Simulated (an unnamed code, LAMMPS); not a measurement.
## Amorphous polystyrene (as short chains C42H46) at 500 K (176 atoms): cheaper and dearer calculations compared

One fixed geometry of amorphous polystyrene (as short chains C42H46) at 500 K (176 atoms) is solved on a ladder of settings. A setting counts as converged where the r.m.s. difference of forces stays under 1 % of the r.m.s. force.

Calculated with the unnamed code; Kohn-Sham DFT, PBE+D4, PAW (set soft_2), plane waves.

### Step 1. The starting structure

The cell holds 176 atoms: 84 C and 92 H. Its edges and angles: a = 12.719 Å, b = 12.719 Å, c = 12.719 Å, α = 90.0°, β = 90.0°, γ = 90.0°. 2 polystyrene chains of 5 units with methyl end groups placed at random, at 0.889 g/cm³; overlaps pushed apart, then 20 ps at 800 K with MMFF94 bonds, angles, torsions, charges and radii (Halgren, J. Comput. Chem. 17, 490 (1996)) in harmonic and 12-6 forms. Snapshot after 30 ps at 500 K and fixed volume.

Limits known from the start: The network of contacts between molecules at the start is that of the classical potential that made the cell, and needn't be the one that DFT or experiment would give. The density was typed from a rule of thumb and may lie off the real one at this temperature. The Brillouin zone is sampled at Γ only, in a cell whose shortest periodic width is 13 Å.

### Step 2. How the cell was made

A classical potential makes the cell.

This step: classical MD, MMFF94 bonds, angles, torsions, charges and radii (Halgren, J. Comput. Chem. 17, 490 (1996)) in harmonic and 12-6 forms; charges of ions scaled by 0.8 (LAMMPS 22 Jul 2025 - Update 4).

Input file in.lmp:

```
# amorphous polystyrene
units real
atom_style full
boundary p p p
bond_style harmonic
angle_style harmonic
dihedral_style opls
improper_style harmonic
special_bonds lj 0 0 0.5 coul 0 0 0.75
read_data data.lmp
neigh_modify delay 0 every 1 check yes one 4000
comm_modify cutoff 12.0
timestep 0.5
thermo_style custom step time temp pe press density
thermo_modify norm yes
# push overlapping molecules apart
pair_style soft 2.6
pair_coeff * * 0.0
variable a equal ramp(1,60)
fix ad all adapt 1 pair soft a * * v_a
velocity all create 800 42711 mom yes dist gaussian
fix lim all nve/limit 0.03
fix lan all langevin 800 800 50 42712 zero yes
thermo 1000
run 3000 post no
unfix ad
pair_style lj/cut/coul/long 9.0
pair_modify mix arithmetic tail yes
pair_coeff 1 1 0.0678 3.3680   # C
pair_coeff 2 2 0.0678 3.5860   # C
pair_coeff 3 3 0.0216 2.5400   # H
kspace_style pppm 1.0e-4
thermo 100
minimize 1e-5 1e-3 300 3000
# [... 15 lines left out ...]
compute msd all msd com yes
thermo 7500
fix md all nvt temp 500 500 100
run 30000 post no
print "== T500: mean square displacement over the hold $(c_msd[4]:%.2f) A^2"
unfix md
uncompute msd
write_dump all custom T500.dump id type xs ys zs modify sort id
```

Command:

```sh
$ lmp -in in.lmp -log none -nocite
```

Numbers of over 12 decimals in the logs are rounded to 6 here.

Output:

```text
LAMMPS (22 Jul 2025 - Update 4)
Reading data file ...
  orthogonal box = (0 0 0) to (12.71935 12.71935 12.71935)
  176 atoms
  orthogonal box = (0 0 0) to (12.71935 12.71935 12.71935)
  184 bonds
  324 angles
  498 dihedrals
  60 impropers
   Step          Time           Temp          PotEng         Press         Density
         0   0              800            0.69050976    -21978.889      0.88900026
      1000   500            675.47702      2.5677868      18289.625      0.88900026
      2000   1000           672.99042      2.7581431      18528.143      0.88900026
      3000   1500           641.76635      2.8835717      15531.019      0.88900026
[... 30 lines left out ...]
   Step          Time           Temp          PotEng         Press         Density
[... 4 lines left out ...]
   Step          Time           Temp          PotEng         Press         Density
[... 2 lines left out ...]
     52500   51500          499.07403      2.046347       7542.9952      0.88900026
     60000   59000          470.74122      1.7171123      6885.945       0.88900026
     67500   66500          433.69601      1.7050942     -4841.8461      0.88900026
     72000   71000          502.23968      1.9706007      10844.575      0.88900026
== T500: mean square displacement over the hold 2.92 A^2
```

The input also reads data.lmp (atoms, bonds and types; not printed here).

### Step 3. Plane-wave single point

The first run fixes the reference, at a cutoff of 420 eV.

Input file input.yaml:

```yaml
crystal:
  lattice:
    - [12.71935, 0.0, 0.0]
    - [0.0, 12.71935, 0.0]
    - [0.0, 0.0, 12.71935]
  atoms:
    - { symbol: C, position: [0.41631, 0.51154, 0.37221] }
    - { symbol: C, position: [0.30405, 0.5059, 0.35003] }
    - { symbol: C, position: [0.23138, 0.52754, 0.44418] }
    - { symbol: C, position: [0.22165, 0.64502, 0.45171] }
    - { symbol: C, position: [0.18787, 0.68598, 0.55026] }
    - { symbol: C, position: [0.15514, 0.78715, 0.55825] }
    - { symbol: C, position: [0.14385, 0.84952, 0.47679] }
    - { symbol: C, position: [0.18186, 0.81497, 0.38197] }
    - { symbol: C, position: [0.22685, 0.71685, 0.36646] }
    - { symbol: C, position: [0.12746, 0.45886, 0.44016] }
    - { symbol: C, position: [0.13753, 0.34903, 0.48227] }
    - { symbol: C, position: [0.14829, 0.34343, 0.60153] }
    - { symbol: C, position: [0.18838, 0.25721, 0.65194] }
    - { symbol: C, position: [0.20489, 0.25011, 0.75939] }
    - { symbol: C, position: [0.14699, 0.3208, 0.82107] }
    - { symbol: C, position: [0.09375, 0.40338, 0.77812] }
    - { symbol: C, position: [0.1088, 0.4148, 0.66875] }
    - { symbol: C, position: [0.02336, 0.30353, 0.45512] }
    - { symbol: C, position: [0.01225, 0.18692, 0.47158] }
    - { symbol: C, position: [0.07317, 0.14131, 0.37594] }
    - { symbol: C, position: [0.0355, 0.16713, 0.27184] }
    - { symbol: C, position: [0.09479, 0.14911, 0.18283] }
    - { symbol: C, position: [0.19903, 0.11904, 0.19426] }
    - { symbol: C, position: [0.23174, 0.09411, 0.29498] }
    - { symbol: C, position: [0.17037, 0.09228, 0.38346] }
    - { symbol: C, position: [0.89935, 0.1459, 0.45689] }
    - { symbol: C, position: [0.82335, 0.15108, 0.5451] }
    - { symbol: C, position: [0.85112, 0.07772, 0.63402] }
    - { symbol: C, position: [0.87582, 0.97539, 0.61545] }
    - { symbol: C, position: [0.92736, 0.91804, 0.69543] }
    - { symbol: C, position: [0.94043, 0.96277, 0.79773] }
    - { symbol: C, position: [0.91657, 0.06733, 0.8128] }
    [... 138 atom lines left out ...]
    - { symbol: H, position: [0.68733, 0.50523, 0.82821] }
    - { symbol: H, position: [0.83696, 0.62609, 0.79739] }
    - { symbol: H, position: [0.8915, 0.74948, 0.92704] }
    - { symbol: H, position: [0.99678, 0.7574, 0.11116] }
    - { symbol: H, position: [0.95646, 0.61879, 0.13043] }
    - { symbol: H, position: [0.96779, 0.71907, 0.23417] }
kpoints:
  mp_grid: { grid: [1, 1, 1] }
hamiltonian:
  xc: pbe
  dispersion: d4
scf:
  occupations: { method: gaussian, width: 0.025 }
output:
  forces: true
  stress: true
  populations: true
  dos:
    method: { smearing: { sigma: 0.08 } }
    de: 0.1
    projected: { site_lists: { C: [C], H: [H] } }
  eigenvalues: true
  write_density: true
  write_potential: true
  volumetric_format: npy
  elf: true
```

Command:

```sh
$ dft run input.yaml --threads 4 --pin off --max-ram 8192MiB --backend cpu --events-out ev --progress --plain --runs-dir out
```

Output:

```text
Engine: dft, x86_64-unknown-linux-gnu
Pseudopotentials: kind: paw
Pseudopotential: C, paw, valence charge 4, recommended cutoff 420 eV (normal), C.paw
Pseudopotential: H, paw, valence charge 1, recommended cutoff 420 eV (normal), H.paw
[... 5 lines on functional and potentials left out ...]
Crystal: 176 atoms, lattice volume = 2057.760 Å³
Basis set: ecut = 420 eV, 40243 PW (Γ), exchange–correlation on 180×180×180 points (8 copies of the dense FFT grid, shifted against one another)
Bands: 390, of which v1, the nominal top of the filled ones, is band 214 counted from 1 (213 counted from 0)
Symmetry: 1 space group operations
Space group: P1 (ITA 1), of the structure as read, at distance tolerance 1.3e-4 Å
k-points: 1
[... 5 lines on functional and potentials left out ...]
Initial density: superposition of atomic densities (neutral atoms: chi_scale 0, normalization atom), corrected by the library's trained network
Initial wavefunctions: pseudopotential atomic-orbital guess
Functional: x = pbe(κ = 0.804, μ = 0.219515), c = pbe(β = 0.066725)
SCF iter   1: F=—  HF=-22546.814224 eV  |F-HF|=—  |Δ(HF+E_count)|=         —  Δρ=3.53e-3  dr2=3.79e-1  ethr=1.77e-3  ⟨swp⟩=6.0  Hψ=1805  notcnv=0  defer=81
preconditioner: auto → Resta (q_TF=auto, 2.100 Å⁻¹)  ε∞=2.3  [insulator: Δε(μ)=3.922 eV  Ē_g=14.888 eV  σ=0.025 eV  W_gap=1.00  n_scr=340 (ndim 8)  ℏωp=16.9 eV  f_vac=0.308  D(μ)=0.00/eV (n_scr^D=0)  ε∞_Penn≈2.3]
SCF iter   2: F=—  HF=-22546.788606 eV  |F-HF|=—  |Δ(HF+E_count)|=   2.56e-2  Δρ=1.76e-3  dr2=7.67e-2  ethr=8.86e-5  ⟨swp⟩=3.0  Hψ=674  notcnv=0  defer=165
SCF iter   3: F=—  HF=-22546.806893 eV  |F-HF|=—  |Δ(HF+E_count)|=   1.83e-2  Δρ=6.81e-4  dr2=1.60e-2  ethr=1.79e-5  ⟨swp⟩=7.0  Hψ=384  notcnv=0  defer=165
SCF iter   4: F=—  HF=-22546.809202 eV  |F-HF|=—  |Δ(HF+E_count)|=   2.31e-3  Δρ=2.25e-4  dr2=1.85e-3  ethr=3.73e-6  ⟨swp⟩=2.0  Hψ=614  notcnv=0  defer=164
SCF iter   5: F=—  HF=-22546.809277 eV  |F-HF|=—  |Δ(HF+E_count)|=   7.55e-5  Δρ=9.77e-5  dr2=3.05e-4  ethr=4.32e-7  ⟨swp⟩=2.0  Hψ=433  notcnv=0  defer=164
SCF iter   6: F=—  HF=-22546.809185 eV  |F-HF|=—  |Δ(HF+E_count)|=   9.22e-5  Δρ=3.42e-5  dr2=3.31e-5  ethr=7.14e-8  ⟨swp⟩=2.0  Hψ=431  notcnv=0  defer=164
SCF iter   7: F=—  HF=-22546.809235 eV  |F-HF|=—  |Δ(HF+E_count)|=   4.95e-5  Δρ=1.34e-5  dr2=5.52e-6  ethr=7.72e-9  ⟨swp⟩=2.0  Hψ=431  notcnv=0  defer=164
SCF iter   8: F=—  HF=-22546.809233 eV  |F-HF|=—  |Δ(HF+E_count)|=   1.99e-6  Δρ=4.12e-6  dr2=4.71e-7  ethr=1.29e-9  ⟨swp⟩=2.0  Hψ=431  notcnv=0  defer=164
SCF iter   9: F=-22546.809233 eV  HF=-22546.809233 eV  |F-HF|=7.10e-8  |Δ(HF+E_count)|=   9.51e-8  Δρ=1.77e-6  dr2=9.22e-8  ethr=2.34e-11  ⟨swp⟩=21.0  Hψ=3513  notcnv=0
SCF 1 converged in 9 iterations: F = -22546.809233 eV  dr2 = 9.22e-8
  greatest PAW one-centre occupation: 0.705 electrons in one spin orbital (limit 2), on the C atom at site 5 (counted from 0), in its partial waves of l = 0
WARN: The input density's exchange-correlation potential varies sharply where the density is thin. Do not read a vacuum level from v_tot or v_xc, or from such a field of the output density. On a cell that repeats whose density bears no net charge and no dipole along the vacuum's axis use v_es (v_loc + v_h of the components); [...]
SCF converged after 9 iterations
Free energy (F): -22546.809233 eV
Harris-Foulkes:  -22546.809233 eV  (|F-HF|=7.10e-8)
Internal energy: -22546.809233 eV  (E = F + TS)
E sigma→0 (E₀):  -22546.809233 eV
Fermi energy:    1.073967 eV
--- Per-component energies (eV) ---
  E_band       = -3200.666113
  E_kinetic    = 8977.439435
  E_local      = -33291.143054  (includes V_loc(G=0)·N_el)
  E_nonlocal   = 2469.004562
  E_hartree    = 12684.847636
  E_xc         = -4878.860289
  E_vxc        = -6080.649539  (∫ρ·V_xc dr)
  E_paw        = -8404.314101  (= ΣΔE_a)
  E_vpaw       = -644.872818  (= ΣTr[D̂ρ^β])
  E_aug_tail   = -0.129025  (compensation charges beyond the density's cutoff)
  E_ewald      = -93.921831
  E_disp       = -9.732565  (pairwise vdW)
  E_smearing   = -0.000000  (= −TS)
  E_closure    = -0.000000  (closes the sum)
  Σ components = -22546.809233   (vs F -22546.809233, Δ=0.00e0)
--- Forces (eV/Å), atoms counted from 1 ---
  atom   1  C     -0.27013747     1.55991693     4.20201949
  atom   2  C     -1.76368585    -4.69798778     1.13417919
  atom   3  C     -0.15221033     1.26235539    -2.28462488
  atom   4  C     -1.48468016     0.42733349     1.25121576
  atom   5  C      0.68619570    -1.31003634    -1.30639150
  atom   6  C      0.12904297    -1.27568785     3.03981470
  atom   7  C      0.33696081     0.23148520    -2.34036594
  atom   8  C      0.22318750     0.49558406    -1.43192536
  atom   9  C     -0.79525221    -0.28129172     2.55130163
  atom  10  C      2.17834024     1.55349584    -2.04490807
  atom  11  C     -1.98471810    -0.29425083     0.62316911
  atom  12  C      0.43926483    -0.90184904    -0.75115424
  atom  13  C      1.92591409    -1.70977031    -0.30583923
  atom  14  C     -1.79622875     0.24814605    -0.28707275
[...]
atom 175  H     -0.00380649     0.12221542     0.02406419
  atom 176  H     -0.05962874    -0.67532910    -0.00217197
  max |Σ_I F_I| component: 8.35e-5 eV/Å
--- Stress (GPa, compression-positive) ---
        2.654127      -0.065047      -1.336610
       -0.065048       4.628151      -0.196135
       -1.336608      -0.196136       3.301191
  P = ⅓ Tr σ = 3.5278 GPa (35.278 kbar)
--- Band table (eV) ---
  k-point 0: bands = ["-17.3206", "-17.2378", "-17.1217", "-17.0564", [... 374 levels ...], "10.3148", "10.3467", "10.4021", "10.4087", "10.4865", "10.5062", "10.5389", "10.5768", "10.6310", "10.6447", "10.6861", "10.7015"]
--- Löwdin populations: 176 sites ---
  site symbol       q [e]
     0      C      4.4826
     1      C      4.2758
     2      C      4.1238
[...]
175      H      0.8112
  spilling = 0.012356 (of n_electrons = 428.000000)
```

Wall time 18 s (4 threads of Intel Xeon Platinum 8488C (Sapphire Rapids), shared host); peak memory 2.5 GiB.

The program notes that the exchange-correlation potential is rough where the density is thin.

Numbers from this run:

```
free energy                                      : -22546.8092 eV
free energy per atom                             : -128.1069 eV/atom
SCF cycles                                       : 9
pressure                                         : 3.528 GPa
r.m.s. force component                           : 1.222 eV/Å
longest force                                    : 5.645 eV/Å
Fermi energy                                     : 1.074 eV
gap (highest filled to lowest empty level) : 3.873 eV
spilling of the projection                       : 0.01236
```

The r.m.s. force component of 1.2 eV/Å and the pressure of 3.5 GPa set the scale for the differences below.

### Step 4. Accuracy high

The program's preset is set to high. The cutoff stays at 420 eV, so this doesn't test the plane-wave basis.

input.yaml, the sections that differ from step 3:

```yaml
output:
  forces: true
  stress: true
  populations: true
  dos:
    method: { smearing: { sigma: 0.1 } }
    de: 0.1
    projected: { site_lists: { C: [C], H: [H] } }
  eigenvalues: true
accuracy: high
# crystal, kpoints, hamiltonian, scf: as in step 3
```

Output:

```text
[...]
Crystal: 176 atoms, lattice volume = 2057.760 Å³
Basis set: ecut = 420 eV, 40243 PW (Γ), exchange–correlation on 200×200×200 points (8 copies of the dense FFT grid, shifted against one another)
Bands: 390, of which v1, the nominal top of the filled ones, is band 214 counted from 1 (213 counted from 0)
Symmetry: 1 space group operations
[...]
k-points: 1
[...]
SCF iter   1: F=—  HF=-22546.814140 eV  |F-HF|=—  |Δ(HF+E_count)|=         —  Δρ=3.53e-3  dr2=3.79e-1  ethr=1.77e-3  ⟨swp⟩=6.0  Hψ=1799  notcnv=0  defer=86
[...]
SCF iter  10: F=—  HF=-22546.809233 eV  |F-HF|=—  |Δ(HF+E_count)|=   2.74e-8  Δρ=5.95e-7  dr2=1.11e-8  ethr=2.14e-11  ⟨swp⟩=2.0  Hψ=436  notcnv=0
SCF iter  11: F=-22546.809233 eV  HF=-22546.809233 eV  |F-HF|=7.42e-10  |Δ(HF+E_count)|=   2.51e-9  Δρ=1.96e-7  dr2=1.19e-9  ethr=1.00e-12  ⟨swp⟩=5.0  Hψ=1370  notcnv=0
SCF 1 converged in 11 iterations: F = -22546.809233 eV  dr2 = 1.19e-9
[...]
SCF converged after 11 iterations
Free energy (F): -22546.809233 eV
[...]
Internal energy: -22546.809233 eV  (E = F + TS)
E sigma→0 (E₀):  -22546.809233 eV
Fermi energy:    1.073975 eV
[...]
Σ components = -22546.809233   (vs F -22546.809233, Δ=0.00e0)
--- Forces (eV/Å), atoms counted from 1 ---
  atom   1  C     -0.27012047     1.55991343     4.20202132
  atom   2  C     -1.76368781    -4.69799148     1.13419444
  atom   3  C     -0.15223346     1.26234657    -2.28461823
  atom   4  C     -1.48466948     0.42732039     1.25117419
[...]
atom 176  H     -0.05962202    -0.67532566    -0.00216139
  max |Σ_I F_I| component: 1.25e-5 eV/Å
--- Stress (GPa, compression-positive) ---
        2.654184      -0.065055      -1.336612
       -0.065055       4.628215      -0.196134
       -1.336611      -0.196135       3.301271
  P = ⅓ Tr σ = 3.5279 GPa (35.279 kbar)
--- Band table (eV) ---
[...]
--- Löwdin populations: 176 sites ---
  site symbol       q [e]
     0      C      4.4826
     1      C      4.2758
     2      C      4.1238
[...]
175      H      0.8112
  spilling = 0.012356 (of n_electrons = 428.000000)
```

Elapsed: 20 s, on 4 threads; peak memory 2.7 GiB; 74 s of CPU time.

Forces differ from the reference by 0.024 meV/Å r.m.s., 0.002 % of their size, well within a tolerance of 1 %.

### Step 5. JTH PAW set (780 eV)

The potentials are swapped, which tests an error that a higher cutoff doesn't remove. Both sets freeze the same number of core electrons. Besides, the cutoff goes from 420 to 780 eV.

This step: Kohn-Sham DFT, PBE+D4, PAW (jth set), plane waves (unnamed code).

input.yaml, the sections that differ from step 4:

```yaml
hamiltonian:
  xc: pbe
  dispersion: d4
  pseudopotentials: { kind: paw, source: jth }
output:
  forces: true
  stress: true
  populations: true
  dos:
    method: { smearing: { sigma: 0.08 } }
    de: 0.1
    projected: { site_lists: { C: [C], H: [H] } }
  eigenvalues: true
# crystal, kpoints, scf: as in step 4
# accuracy: removed
```

Output:

```text
Warning: <dir> the checks of this C dataset prove no rule for summing its radial tables, as where they were carried onto another mesh than they were made on, and Gregory's rule is taken, under which a leading mesh point left out moves its sums only by what lay on the interval it spanned. [...]
Warning: <dir> the checks of this H dataset prove no rule for summing its radial tables, as where they were carried onto another mesh than they were made on, and Gregory's rule is taken, under which a leading mesh point left out moves its sums only by what lay on the interval it spanned. [...]
[...]
Crystal: 176 atoms, lattice volume = 2057.760 Å³
Basis set: ecut = 780 eV, 101673 PW (Γ), exchange–correlation on 360×360×360 points (8 copies of the dense FFT grid, shifted against one another)
Bands: 390, of which v1, the nominal top of the filled ones, is band 214 counted from 1 (213 counted from 0)
Symmetry: 1 space group operations
[...]
k-points: 1
[...]
SCF iter   1: F=—  HF=-22648.581068 eV  |F-HF|=—  |Δ(HF+E_count)|=         —  Δρ=1.10e-1  dr2=2.69e2  ethr=3.10e-3  ⟨swp⟩=7.0  Hψ=4522  notcnv=0  defer=144
[...]
SCF iter  11: F=—  HF=-22547.495260 eV  |F-HF|=—  |Δ(HF+E_count)|=   1.10e-6  Δρ=2.62e-6  dr2=2.14e-7  ethr=3.25e-10  ⟨swp⟩=2.0  Hψ=662  notcnv=0  defer=162
SCF iter  12: F=-22547.495260 eV  HF=-22547.495260 eV  |F-HF|=2.78e-8  |Δ(HF+E_count)|=   1.56e-7  Δρ=9.47e-7  dr2=2.80e-8  ethr=2.34e-11  ⟨swp⟩=50.0  Hψ=4444  notcnv=0
SCF 1 converged in 12 iterations: F = -22547.495260 eV  dr2 = 2.80e-8
[...]
SCF converged after 12 iterations
Free energy (F): -22547.495260 eV
[...]
Internal energy: -22547.495260 eV  (E = F + TS)
E sigma→0 (E₀):  -22547.495260 eV
Fermi energy:    1.075807 eV
[...]
Σ components = -22547.495260   (vs F -22547.495260, Δ=0.00e0)
--- Forces (eV/Å), atoms counted from 1 ---
  atom   1  C     -0.29750811     1.55276393     4.19248181
  atom   2  C     -1.74837527    -4.68376912     1.15697074
  atom   3  C     -0.15924044     1.27356863    -2.29938647
  atom   4  C     -1.48950102     0.42765543     1.25009005
[...]
atom 176  H     -0.05816101    -0.67314802     0.00550378
  max |Σ_I F_I| component: 4.56e-4 eV/Å
--- Stress (GPa, compression-positive) ---
        2.587043      -0.057978      -1.321567
       -0.057978       4.548695      -0.198650
       -1.321567      -0.198650       3.219652
  P = ⅓ Tr σ = 3.4518 GPa (34.518 kbar)
--- Band table (eV) ---
[...]
--- Löwdin populations: 176 sites ---
  site symbol       q [e]
     0      C      4.4726
     1      C      4.2694
     2      C      4.1195
[...]
175      H      0.8126
  spilling = 0.012820 (of n_electrons = 428.000000)
```

Wall time 71 s (4 threads); peak memory 6.3 GiB; 4.5 min of CPU time.

The program notes that it cut back its work space to fit the memory limit. Further notices: radial quadrature taken.

Keys that differ from the reference: hamiltonian.pseudopotentials.kind = "paw" and hamiltonian.pseudopotentials.source = "jth".

Forces differ from the reference by 9.5 meV/Å r.m.s., 0.78 % of their size; the pressure by -0.076 GPa. It took 71 s and 12 cycles; the reference's time can't be set against it, since the two runs asked for unlike analyses.

(Continued in part 2 of 2.)

[Logs are printed without paths, hosts, clocks, repeated set-up lines and the standing remarks that a program may print on its own settings, such as how far it seeks lower states.]

[Hosts, paths, dates, database ids (printed as entryN), source tags and the programs' standing remarks are cut or masked in the printed files.]

[The MMFF94 radii named for the starting cell were scaled by 0.96; in molecules described by MMFF94, hydrogen bound to N, O or S took a small fixed 12-6 site in their place.]
